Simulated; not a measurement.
# KCl (Fm-3m): H_i (bond centre, by Cl), q = 0, part 2 of 2

Wanted: the geometry of H_i (bond centre, by Cl) at charge 0 in KCl (Fm-3m), and the states that it brings. We take a cell of 54 host atoms with 1 H put in.

Plane-wave PAW DFT, PBEsol; relaxation and single points of a defect supercell.

So far: Starting point; Relaxation, PBEsol.

## 3. Single point on the relaxed structure

Level of this step: plane-wave PAW DFT, PBEsol; single point of a neutral defect supercell on the structure relaxed with PBEsol.

The relaxed structure is kept and the sampling changed to a 2×2×2 shifted mesh. This run also reports how far each state near the gap is spread, and the spin density at the nuclei.

The sampling is now a 2×2×2 shifted mesh.

q0_M1.point/input.yaml reads:

```yaml
crystal:
  checkpoint: "../q0_M1.relax.run"
  host: checkpoint
basis:
  ecutwfc: 420
  xc_grid: 2
hamiltonian:
  xc: pbesol
kpoints:
  mp_grid: { grid: [2, 2, 2], shift: [0.5, 0.5, 0.5] }
magnetization:
  spin_polarized: true
  initial_magnetization: 1
  spin_locking: { lock_magnetization: hard }
scf:
  occupations: { method: fermi_dirac, width: 0.01 }
  max_iter: 60
output:
  forces: true
  eigenvalues: true
  charged_corrections:
    epsilon: 2.38
    static_epsilon: 5.25
    defect_position: [0.431039, 0.568961, 0.568961]
  eigenstates: { localisation: true }
  populations: true
  efg: {}
checkpoint:
  read: "../q0_M1.relax.run"
  write: "../q0_M1.point.run"
  compress: false
  write_wavefunctions: false
  write_every: 100000
```

Started as:

```bash
$ dft run input.yaml --threads 4 --pin off --max-ram 14131MiB --backend cpu --events-out ev --progress --plain --runs-dir out
```

Numbers of over 12 decimals in the logs are rounded to 6 here.

What it wrote:

```text
[...]
crystal.checkpoint: the structure is that of <dir>, a `relax` run, at its step 17: its result, under pbesol at a charge of 0 e; 55 atoms read, 0 with a starting moment; crystal.structure_sha256 for this input is
[...]
Crystal: 55 atoms, lattice volume = 1642.389 Å³
Basis set: ecut = 420 eV, 32143 PW (Γ), exchange–correlation on 180×180×180 points (8 copies of the dense FFT grid, shifted against one another)
Bands: 272, of which v1, the nominal top of the filled ones, is band 217 counted from 1 (216 counted from 0)
Symmetry: 1 space group operations
[...]
k-points: 4 of 8 (time reversal used)
[...]
Stability of the state it starts from, as read at its close in the collinear treatment: not read negative (Ritz values of 1 − χ₀K, real part plus size of imaginary part, from 0.88 to 0.96, by its mixing steps under no symmetry); [...]
Starting moments: Σ|m| = 1 μB on 55 of 55 sites; this step starts from the density that it was given
[...]
iter 1 solved again at ethr=3.38e-8 eV; its pass at ethr=3.10e-3 eV (dr2=1.46e-4 eV) is discarded
[...]
SCF iter   4: F=-69693.350086 eV  HF=-69693.350086 eV  |F-HF|=1.34e-7  |Δ(HF+E_count)|=   2.67e-6  Δρ=1.23e-6 (↑1.23e-6 ↓1.05e-6)  dr2=8.87e-8  dr2_m=9.14e-10  M=1.000 μB ∫|m|=1.043 μB  ethr=2.31e-11  ⟨swp⟩=18.9  Hψ=12443  notcnv=0
SCF 1 converged in 4 iterations: F = -69693.350086 eV  dr2 = 8.87e-8
[...]
SCF converged after 4 iterations
Magnetization: 1.0000 μB (217.0000 up, 216.0000 down)
Absolute magnetization: 1.0422 μB (∫|ρ↑−ρ↓|, with the PAW one-centre terms)
[...]
Per-site moments (μB) at R_I (Å): [(1.962933887852862e-6, 1.286178), (1.3272373048331437e-5, 1.285364), (0.000383867, 1.283706), [... 52 left out ...]
Free energy (F): -69693.350086 eV
[...]
Internal energy: -69693.350086 eV  (E = F + TS)
E sigma→0 (E₀):  -69693.350086 eV
Fermi energy:    3.232663 (↑ 4.209172, ↓ 2.637189) eV
[...]
--- Forces (eV/Å), atoms counted from 1 ---
  atom   1  K     -0.00031462     0.00046536    -0.00039176
  atom   2  Cl     0.00017370    -0.00155495     0.00020626
  [... 13 atoms left out ...]
  atom  16  Cl     0.00130309    -0.00167794    -0.00335858
  [... 11 atoms left out ...]
  atom  28  Cl    -0.00261155     0.00267638    -0.00306628
  atom  29  K      0.00024607    -0.00041054    -0.00074375
  atom  30  Cl    -0.00104808    -0.00000003     0.00002911
  [... 2 atoms left out ...]
  atom  33  K      0.00271093    -0.00058898     0.00306675
  atom  34  Cl     0.00119997     0.00286838     0.00123292
  atom  35  K      0.00125535    -0.00232031     0.00258442
  [... 11 atoms left out ...]
  atom  47  K      0.00040679     0.00068727     0.00039551
  [... 3 atoms left out ...]
  atom  51  K      0.00296710    -0.00302451     0.00045795
  [... 3 atoms left out ...]
  atom  55  H     -0.00117572     0.00174734    -0.00081996
  max |Σ_I F_I| component: 1.79e-6 eV/Å
--- PAW observables at the nuclei: V_zz in 10²¹ V/m², potentials from the cell's mean, atoms counted from 1 ---
  [... 30 lines on atoms farther from the defect left out ...]
  atom  16  Cl V_zz =    +1.168474   η = 0.0059   by run symmetry: allowed
            electrostatic potential = -1772.808585 V   contact ρ = 24016.368561 e/Å³   contact ρ_s (e/Å³): all electrons +0.343011, valence +0.360492
  [... 22 lines on atoms farther from the defect left out ...]
  atom  28  Cl V_zz =    +1.110366   η = 0.0024   by run symmetry: allowed
[...]
atom  29  K  V_zz =    -0.037389   η = 0.2515   by run symmetry: allowed
[...]
atom  30  Cl V_zz =    -0.028949   η = 0.3619   by run symmetry: allowed
[...]
atom  33  K  V_zz =    -0.265895   η = 0.0090   by run symmetry: allowed
[...]
atom  34  Cl V_zz =    +1.155622   η = 0.0061   by run symmetry: allowed
[...]
atom  35  K  V_zz =    -0.265476   η = 0.0103   by run symmetry: allowed
[...]
atom  47  K  V_zz =    -0.037630   η = 0.2405   by run symmetry: allowed
[...]
atom  51  K  V_zz =    -0.264449   η = 0.0097   by run symmetry: allowed
[...]
atom  55  H  V_zz =    +0.002989   η = 0.3388   by run symmetry: allowed
[...]
--- Band table (eV; the first three rows and the last of 8) ---
[...]
[... further k-points left out ...]
--- Löwdin populations: 55 sites ---
  site symbol       q [e]    m [muB]
     0      K      8.2407     0.0000
     1     Cl      7.6993     0.0000
  [... 13 atoms left out ...]
    15     Cl      7.6747     0.0450
  [... 11 atoms left out ...]
    27     Cl      7.6757     0.0435
    28      K      8.2404     0.0004
    29     Cl      7.6993     0.0000
  [... 2 atoms left out ...]
    32      K      8.2430     0.0027
    33     Cl      7.6749     0.0447
    34      K      8.2430     0.0027
  [... 11 atoms left out ...]
    46      K      8.2404     0.0004
  [... 3 atoms left out ...]
    50      K      8.2430     0.0027
  [... 3 atoms left out ...]
    54      H      1.0896     0.7908
  spilling = 0.003740 (of n_electrons = 433.000000)
```

Run time: 4.1 min. Hardware: 4 threads of Arm Neoverse V2, shared host; peak memory 8.1 GiB; 15 min of CPU time.

The column dr2 measures how far the density is from self-consistency, as an energy; F and HF (Harris–Foulkes) agree once it is small.

Under PBEsol at a 2×2×2 shifted mesh the largest force component on this structure is 0.00 eV/Å.

From eigenstates.tsv, first k-point; energies on the run's zero. The participation number counts the atoms that a state is spread over, of 55; bands count from 0.

```tsv
spin	band	energy (eV)	occupation	participation	largest share on	share
down	210	0.775	1.00	26.9	Cl22	0.06
down	211	0.775	1.00	25.6	Cl34	0.06
down	212	0.777	1.00	25.5	Cl18	0.06
down	213	0.857	1.00	29.8	Cl8	0.04
down	214	0.929	1.00	29.3	Cl54	0.04
down	215	0.929	1.00	29.3	Cl22	0.04
down	216	4.343	0.00	2.2	H55	0.66
down	217	6.318	0.00	54.3	K15	0.02
down	218	7.372	0.00	53.9	Cl12	0.02
down	219	7.611	0.00	53.3	K53	0.02
down	220	7.611	0.00	53.3	K45	0.02
up	211	0.772	1.00	21.5	Cl54	0.08
up	212	0.775	1.00	25.0	Cl18	0.06
up	213	0.851	1.00	29.1	Cl8	0.04
up	214	0.924	1.00	28.9	Cl8	0.04
up	215	0.924	1.00	28.9	Cl8	0.04
up	216	2.102	1.00	3.9	H55	0.44
up	217	6.291	0.00	53.9	K15	0.02
up	218	7.365	0.00	54.0	Cl12	0.02
up	219	7.608	0.00	53.3	K47	0.02
up	220	7.608	0.00	53.3	K45	0.02
up	221	7.652	0.00	52.0	K41	0.03
```

Under PBEsol at the first k-point of a 2×2×2 shifted mesh, the highest filled state is spin up, spread over 4 of 55 atoms, and the lowest empty one, 2.24 eV above it, is spin down, spread over 2 of 55 atoms.

Valence electrons by atom (Löwdin), nearest atoms first, with the excess over far atoms of the same element, which can also hold differences between inequivalent host sites (the log counts sites from 0):

```tsv
atom	distance from the centre (Å)	electrons	excess
Cl28	1.32	7.676	-0.024
K35	1.83	8.243	0.002
H55	2.18	1.090	-
K51	3.35	8.243	0.002
K33	3.36	8.243	0.002
K47	3.41	8.240	0.000
K29	3.42	8.240	0.000
Cl34	3.61	7.675	-0.025
```

The largest moments in the atoms' spheres: H55 0.70, Cl32 0.05, Cl16 0.05, Cl34 0.05, Cl28 0.04, K21 0.00 μB.

Isotropic hyperfine couplings from the contact spin densities (Fermi contact term with core polarisation, no dipolar part), the largest:

```tsv
atom	isotope	distance from the centre (Å)	contact spin density (e/Å³)	A (MHz)
H55	1H	2.18	1.86	1229.9
Cl32	35Cl	4.58	0.343	22.3
Cl16	35Cl	3.61	0.343	22.3
Cl34	35Cl	3.61	0.340	22.1
Cl28	35Cl	1.32	0.331	21.5
K21	39K	4.75	0.0139	0.4
K33	39K	3.36	0.0133	0.4
K35	39K	1.83	0.0131	0.4
K51	39K	3.35	0.0130	0.4
K17	39K	4.79	0.00765	0.2
```

From the caveats of place-levels on the PBEsol run of this state at a 2×2×2 shifted mesh, each cut to its opening words:

- charge 0 (1 μB): flagged: stability check not made

## 4. Outcome

```yaml
charge: 0
total_moment: 1.00 μB, locked in the input
energy_gained_in_the_first_finished_relaxation_of_this_state_as_set_up: 2.37 eV, from the start as set up
largest_displacement_from_the_places_given_at_the_start: 2.19 Å
neighbours_of_h55: K 2.71, K 2.72, K 2.72, K 2.72, Cl 2.73, Cl 2.73, Cl 2.73, Cl 2.74 Å
highest_filled_state_at_the_first_k_point: spin up, spread over 4 of 55 atoms
lowest_empty_state_at_the_first_k_point: 2.24 eV above it, spin down, spread over 2 of 55 atoms
largest_moment_in_an_atom_s_sphere: 0.70 μB on H55
largest_contact_hyperfine_coupling: 1230 MHz (1H, H55)
```

In words: At charge 0 the cell relaxes by 2.37 eV from its start (a figure that depends in part on that start) in its first finished relaxation; after the last one (PBEsol) atoms stand up to 2.19 Å from the places given at the start; at the first k-point the highest filled state is spread over 4 of 55 atoms and the lowest empty one lies 2.24 eV above it. place-levels (PBEsol) holds charge 0 at 1 μB, and puts (+1/0) at 3.45 eV (no change of the lowest state) and (0/−1) at 3.27 eV (no change of the lowest state) above the valence top, with a gap of 5.10 eV. The energy fell by 2.368 eV from the randomly displaced start; against the sites as typed, H55 ends farthest off, by 2.19 Å, once the mean shift is taken out. H55 ends 2.18 Å from where it was put, so the defect's name tells the start alone. Limits: PBEsol makes the gap too small and tends to spread out bound carriers.

[Logs are printed without paths, hosts, clocks, repeated set-up lines and the standing remarks that a program may print on its own settings, such as how far it seeks lower states.]

[Hosts, paths, dates, database ids (printed as entryN), source tags and the programs' standing remarks are cut or masked in the printed files.]

[A defect's name tells the site on which it was built; relaxed atoms can leave that site.]

[For some hosts the program warned that the k-mesh of the response run may be too coarse for force constants and the static dielectric constant; such warnings are not shown here.]
